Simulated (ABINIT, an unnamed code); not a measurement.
# How the form of the self-energy moves the gap of BaO2 (I4/mmm), part 2 of 2

Aim: compare treatments of exchange, screening and correlation for the gap of BaO2 (I4/mmm).

ABINIT 10.8.3; LDA and many-body steps on it, plane waves. Known limits of the many-body steps: not at the basis limit; no spin-orbit coupling.

So far. Step 5 (G0W0, Hybertsen-Louie plasmon pole): Against G0W0 in ABINIT (4×4×4 mesh, 56 bands, screening to 114.3 eV, Godby-Needs plasmon pole), the gap moves by +0.295 eV. Step 6 (G0W0, von der Linden-Horsch plasmon pole): Against G0W0 in ABINIT (4×4×4 mesh, 56 bands, screening to 114.3 eV, Godby-Needs plasmon pole), the gap moves by −0.097 eV.

### Step 7. One-shot Hartree-Fock

This step: one-shot Hartree-Fock on LDA, plane waves, norm-conserving pseudopotentials.

Input file run.abi:

```
acell 3*1.0 Angstrom
rprim 
  -1.900800000000 1.900800000000 3.389300000000
  1.900800000000 -1.900800000000 3.389300000000
  1.900800000000 1.900800000000 -3.389300000000
ntypat 2
znucl 56 8
natom 3
typat 1 2 2
xred 
  0.000000000000 0.000000000000 0.000000000000
  0.390700000000 0.390700000000 0.000000000000
  0.609300000000 0.609300000000 0.000000000000
pp_dirpath "pseudos"
pseudos "Ba.upf, O.upf"
ecut 36
ngkpt 4 4 4
nshiftk 1
shiftk 0 0 0
kptopt 1
chksymbreak 0
istwfk *1
occopt 1
irdwfk 1
optdriver 4
nband 15
gwcalctyp 5
ecutsigx 36
symsigma 1
nkptgw 2
kptgw 
  0.5000000000 0.5000000000 0.5000000000
  0.0000000000 0.0000000000 0.0000000000
bdgw 
  10 13
  10 13
ixc_sigma 40
fftgw 31
indata_prefix "in"
outdata_prefix "out"
tmpdata_prefix "tmp"
```

Command:

```sh
OMP_NUM_THREADS=1 mpirun -n 4 abinit run.abi > log
```

The log of the run:

```text
.Version 10.8.3 of ABINIT. v10.8.2 released Aug 2026.

 Symmetries : space group I4/m m m (#139); Bravais tI (body-center tetrag.)
[... echo of the input left out ...]
== DATASET  1 ==================================================================
-   mpi_nproc: 4, omp_nthreads: 1 (-1 if OMP is not activated)

--- !DatasetInfo
iteration_state: {dtset: 1, }
dimensions: {natom: 3, nkpt: 13, mband: 15, nsppol: 1, nspinor: 1, nspden: 1, mpw: 3438, }
cutoff_energies: {ecut:  36.0, pawecutdg:  -1.0, }
[...]
Band     E0 <VxcDFT>   SigX SigC(E0)      Z dSigC/dE  Sig(E)    E-E0       E
[...]
12   8.538  -9.924  -4.713   0.000   1.000   0.000  -4.713   5.211  13.749
       13   9.789 -10.366  -5.172   0.000   1.000   0.000  -5.172   5.194  14.983

== END DATASET(S) ==============================================================
================================================================================

 -outvars: echo values of variables after computation  --------
           etotal      0.0000000000E+00
            nband          15
             nkpt          13
          spgroup         139
 [... the other variables as echoed above ...]

 Calculation completed.
```

Numbers from this step:

```
quasiparticle gap on the points computed              : 12.64 eV
starting gap on the mesh                              : 1.995 eV
k of the valence top                                  : 0.5, 0.5, 0.5
k of the conduction bottom                            : 0.5, 0.5, 0.5
least direct quasiparticle gap on the computed points : 12.64 eV
```

Against G0W0 in ABINIT (4×4×4 mesh, 56 bands, screening to 114.3 eV, Godby-Needs plasmon pole), the gap moves by +8.787 eV.

### Step 8. Screening, 4×4×4 mesh, 56 bands, screening to 114.3 eV

This step: RPA screening on LDA, plane waves, norm-conserving pseudopotentials.

Changes to run.abi since step 7:

```diff
@@ -24,16 +24,14 @@
 irdwfk 1
-optdriver 4
-nband 15
-gwcalctyp 5
-ecutsigx 36
-symsigma 1
-nkptgw 2
-kptgw 
-  0.5000000000 0.5000000000 0.5000000000
-  0.0000000000 0.0000000000 0.0000000000
-bdgw 
-  10 13
-  10 13
-ixc_sigma 40
-fftgw 31
+optdriver 3
+nband 56
+ecuteps 4.2
+inclvkb 2
+awtr 1
+symchi 1
+gwcalctyp 2
+nfreqre 16
+freqremax 40 eV
+nfreqim 8
+spmeth 1
+nomegasf 120
 indata_prefix "in"
```

The log of the run:

```text
.Version 10.8.3 of ABINIT. v10.8.2 released Aug 2026.

 Symmetries : space group I4/m m m (#139); Bravais tI (body-center tetrag.)
[... echo of the input left out ...]
== DATASET  1 ==================================================================
-   mpi_nproc: 4, omp_nthreads: 1 (-1 if OMP is not activated)

--- !DatasetInfo
iteration_state: {dtset: 1, }
dimensions: {natom: 3, nkpt: 13, mband: 56, nsppol: 1, nspinor: 1, nspden: 1, mpw: 3438, }
cutoff_energies: {ecut:  36.0, pawecutdg:  -1.0, }
electrons: {nelect:   2.20000000E+01, charge:   0.00000000E+00, occopt:   1.00000000E+00, tsmear:   1.00000000E-02, }

 SCREENING: Calculation of the susceptibility and dielectric matrices

 Based on a program developped by R.W. Godby, V. Olevano, G. Onida, and L. Reining.
 Incorporated in ABINIT by V. Olevano, G.-M. Rignanese, and M. Torrent.
.Using double precision arithmetic ; gwpc =  8

[... cell and pseudopotentials left out ...]
--------------------------------------------------------------------------------

 ==== K-mesh for the wavefunctions ====
 Number of points in the irreducible wedge :    13
[... list of points left out ...]
 Together with 16 symmetry operations and time-reversal symmetry
 yields    64 points in the full Brillouin Zone.

 ==== Q-mesh for the screening function ====
 Number of points in the irreducible wedge :    13
[... list of points left out ...]
 Together with 16 symmetry operations and time-reversal symmetry
 yields    64 points in the full Brillouin Zone.

 setmesh: FFT mesh size selected  =    45x   45x   45
          total number of points  =        91125

 vcoul_init : cutoff-mode = AUXILIARY_FUNCTION
 q-points for optical limit:   1
     1)      0.000010    0.000020    0.000030

- screening: taking advantage of time-reversal symmetry
- Maximum band index for partially occupied states nbvw = 11
- Remaining bands to be divided among processors   nbcw = 45
- Number of bands treated by each node ~11

 Number of electrons calculated from density =   22.0000; Expected =   22.0000
 average of density, n =  0.066555
 r_s =    1.5308
 omega_plasma =   24.8855 [eV]

 calculating chi0 at frequencies [eV] :
  1    0.000000E+00    0.000000E+00
  2    2.666667E+00    0.000000E+00
  3    5.333333E+00    0.000000E+00
[...]
23    0.000000E+00    6.337916E+01
 24    0.000000E+00    8.923855E+01

--------------------------------------------------------------------------------
  q-point number  1        q = ( 0.000000, 0.000000, 0.000000) [r.l.u.]
--------------------------------------------------------------------------------
[... chi0 elements left out ...]
  [... further frequencies ...]

 No. of calculated frequencies >  15, stop printing
 For q-point:  0.000010 0.000020 0.000030
  dielectric constant =   3.4564
  dielectric constant without local fields =   3.8137

  Average fulfillment of the sum rule on Im[epsilon] for q-point    1 :     55.46  [%]
[... wings left out ...]
  q-point number  2        q = ( 0.250000, 0.000000, 0.000000) [r.l.u.]
--------------------------------------------------------------------------------
[... chi0 elements left out ...]
  [... further frequencies ...]

 No. of calculated frequencies >  15, stop printing
  Average fulfillment of the sum rule on Im[epsilon] for q-point    2 :     73.42  [%]

 [... 11 further q-points ...]
```

Numbers from this step:

- ε∞ with local fields, on this mesh, along the program's q direction: 3.456
- the same without local fields: 3.814
- plasma frequency: 24.89 eV
- plane waves in the screening matrix: 129

### Step 9. G0W0, contour deformation

This step: G0W0 on LDA, plane waves, norm-conserving pseudopotentials.

Changes to run.abi since step 8:

```diff
@@ -24,14 +24,16 @@
 irdwfk 1
-optdriver 3
+optdriver 4
 nband 56
+gwcalctyp 2
+ecutsigx 36
+symsigma 1
+nkptgw 2
+kptgw 
+  0.5000000000 0.5000000000 0.5000000000
+  0.0000000000 0.0000000000 0.0000000000
+bdgw 
+  10 13
+  10 13
 ecuteps 4.2
-inclvkb 2
-awtr 1
-symchi 1
-gwcalctyp 2
-nfreqre 16
-freqremax 40 eV
-nfreqim 8
-spmeth 1
-nomegasf 120
+irdscr 1
 indata_prefix "in"
```

The log of the run:

```text
.Version 10.8.3 of ABINIT. v10.8.2 released Aug 2026.

 Symmetries : space group I4/m m m (#139); Bravais tI (body-center tetrag.)
[... echo of the input left out ...]
== DATASET  1 ==================================================================
-   mpi_nproc: 4, omp_nthreads: 1 (-1 if OMP is not activated)

--- !DatasetInfo
iteration_state: {dtset: 1, }
dimensions: {natom: 3, nkpt: 13, mband: 56, nsppol: 1, nspinor: 1, nspden: 1, mpw: 3438, }
cutoff_energies: {ecut:  36.0, pawecutdg:  -1.0, }
[...]
Band     E0 <VxcDFT>   SigX SigC(E0)      Z dSigC/dE  Sig(E)    E-E0       E
[...]
13   9.789 -10.366  -5.172  -3.574   0.844  -0.185  -8.999   1.367  11.156
       13   0.000   0.000   0.000  -0.000   0.000   0.000  -0.000  -0.000  -0.000

== END DATASET(S) ==============================================================
================================================================================

 -outvars: echo values of variables after computation  --------
           etotal      0.0000000000E+00
            nband          56
             nkpt          13
          spgroup         139
 [... the other variables as echoed above ...]

 Calculation completed.
```

Numbers from this step:

```
G0W0 gap on the points computed              : 3.853 eV
starting gap on the mesh                     : 1.995 eV
k of the valence top                         : 0.5, 0.5, 0.5
k of the conduction bottom                   : 0.5, 0.5, 0.5
least direct G0W0 gap on the computed points : 3.853 eV
```

Against G0W0 in ABINIT (4×4×4 mesh, 56 bands, screening to 114.3 eV, Godby-Needs plasmon pole), the gap moves by +0.005 eV.

### Step 10. The runs together

```tsv
run	mesh	bands	screening cutoff (eV)	DFT gap (eV)	gap on the mesh (eV)	direct (eV)	ε∞ used
G0W0, Godby-Needs plasmon pole	4×4×4	56	114.3	1.995	3.848	3.848	3.45
G0W0, Hybertsen-Louie plasmon pole	4×4×4	56	114.3	1.995	4.143	4.143	3.45
G0W0, von der Linden-Horsch plasmon pole	4×4×4	56	114.3	1.995	3.751	3.751	3.45
one-shot Hartree-Fock	4×4×4	-	-	1.995	12.635	12.635	-
G0W0, contour deformation	4×4×4	56	114.3	1.995	3.853	3.853	3.46
```

### Step 11. What came out

| Quantity | Value |
| --- | --- |
| G0W0, Godby-Needs plasmon pole | 3.848 eV |
| G0W0, Hybertsen-Louie plasmon pole | 4.143 eV |
| G0W0, von der Linden-Horsch plasmon pole | 3.751 eV |
| one-shot Hartree-Fock | 12.635 eV |
| G0W0, contour deformation | 3.853 eV |
| known limits | not at the basis limit; no spin-orbit coupling |

What this shows: G0W0, Hybertsen-Louie plasmon pole: +0.295 eV against G0W0, Godby-Needs plasmon pole. G0W0, von der Linden-Horsch plasmon pole: −0.097 eV against G0W0, Godby-Needs plasmon pole. One-shot Hartree-Fock: +8.787 eV against G0W0, Godby-Needs plasmon pole. G0W0, contour deformation: +0.005 eV against G0W0, Godby-Needs plasmon pole. Bare exchange alone opens the gap to 12.64 eV; against G0W0, correlation takes back 8.79 eV. Bands and cutoff are finite, so the gap is not at the basis limit. The miss can reach some tenths of an eV and take either sign; the mesh is an error of its own. In the G0W0 runs levels were corrected at 2 k points alone, so a gap called «on the mesh» is the least over those, and an edge elsewhere would be missed. The many-body steps are scalar-relativistic: spin-orbit coupling is not in them.

[Paths, hosts, dates, memory and timing lines, banners, echoed tables and standing remarks are left out of the program output.]

[Logs are printed without paths, hosts, clocks, repeated set-up lines and the standing remarks that a program may print on its own settings, such as how far it seeks lower states.]

[Runs of the session that timed out or met a known fault of the program may be left out.]

[Hosts, paths, dates, database ids (printed as entryN), source tags and the programs' standing remarks are cut or masked in the printed files.]

[G0W0 gaps are taken among the corrected bands and points alone; a level outside them can change the order at an edge.]

[Where the unnamed code stands beside ABINIT at settings called matched, ABINIT's density can come from a denser mesh and the files from another edition; pairs whose starting gaps differed by over 0.03 eV were left out, so agreement reads better than it is.]
